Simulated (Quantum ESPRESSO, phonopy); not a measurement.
## ZnS: free energy at 300 K against volume, fitted and tested on a withheld row

The database entry behind the starting cell differs from later determinations by our own check (about 0.1 % short), so it need not match the best structure at ambient conditions.

System: ZnS, 1 Zn and 1 S in the cell, space group F-43m. From the study “Grüneisen parameters and expansion of ZnS (F-43m)”.

Method: DFT PBE, scalar-relativistic, plane waves, GBRV ultrasoft pseudopotentials (Quantum ESPRESSO 7.5). Settings shared by all rows: cutoff 45 Ry. The q-mesh is coarse, and the expansion can converge slowly with it. The printed pressures lie 0.31 GPa below −dE/dV of the same runs on average, in a series that spans 5.9 GPa: energy and stress disagree, as they do when the basis is incomplete, so the pressures are not converged.

The table, with one value held back:

```tsv
volume (Å³/atom)	free energy at 300 K (meV/atom)
19.511	8.72
19.813	3.93
20.114	1.25
20.416	0.53
20.718	?
21.02	4.32
21.321	8.55
```

**Question.** Fit the rows given and predict the free energy at 300 K at volume = 20.718 Å³/atom.

**Law.** Energy against volume follows the Birch–Murnaghan form, which is a polynomial in the Eulerian strain: third order, a cubic in t = (V/20.416)^(−2/3) − 1. In symbols, E = c0 + c1 t + c2 t² + c3 t³, with free energy at 300 K in meV/atom.

**Fit.** Least squares on 6 rows gives c0 = 0.52745, c1 = -19.7659, c2 = 9260.55 and c3 = 2734.67.

```tsv
volume (Å³/atom)	t	computed	fit	computed − fit
19.511	0.030688	8.72	8.721	-0.001
19.813	0.020188	3.93	3.925	0.005
20.114	0.0099847	1.25	1.256	-0.006
20.416	0	0.53	0.527	0.003
21.02	-0.019249	4.32	4.320	0.000
21.321	-0.028502	8.55	8.550	0.000
```

The slope vanishes at t = 0.001067, so the minimum lies at V = 20.416 × (1 + t)^(−3/2) = 20.38 Å³/atom. There B = V d²E/dV² = (4/9)(1 + t)² (d²E/dt²) / V = 64.9 GPa.

**Prediction.** At volume = 20.718 Å³/atom, t = -0.0097416, so the law predicts 1.596 meV/atom. The computed value is 1.57 meV/atom, 0.026 below the prediction. The row lies between fitted rows, so this is an interpolation. The miss is 7.8 times the rms residual of the fit, 0.003.

Wall times in the study that this comes from, which may hold more runs than are used here (PBE, ZnS, cutoff 45 Ry), on shared hosts:

| program | run | atoms | k-mesh | supercell | hardware | runs | wall time |
| --- | --- | --- | --- | --- | --- | --- | --- |
| Quantum ESPRESSO's pw.x | SCF | 2 | 6×6×6 | – | 8 MPI ranks of Arm Neoverse V1 | 1 | 2.1 s |
| Quantum ESPRESSO's pw.x | cell relaxation | 2 | 10×10×10 | – | 8 MPI ranks of Arm Neoverse V1 | 1 | 14 s |
| Quantum ESPRESSO's pw.x | SCF | 2 | 12×12×12 | – | 8 MPI ranks of Arm Neoverse V1 | 7 | 5 to 5.6 s each |
| Quantum ESPRESSO's ph.x | phonons by linear response | 2 | 12×12×12 | – | 8 MPI ranks of Arm Neoverse V1 | 7 | 1.9 to 2 min each |
| Quantum ESPRESSO's pw.x | SCF | 16 in the unit cell | 3×3×3 | 2×2×2 | 4 MPI ranks of Arm Neoverse V1 | 8 | 3.2 to 3.5 min each |

Each time is that of one step. Some steps read the files of earlier runs, which need not all be listed here.

[Logs are printed without paths, hosts, clocks, repeated set-up lines and the standing remarks that a program may print on its own settings, such as how far it seeks lower states.]

[Hosts, paths, dates, database ids (printed as entryN), source tags and the programs' standing remarks are cut or masked in the printed files.]

[A step with changed settings may run another functional than the one named; its input shows which.]
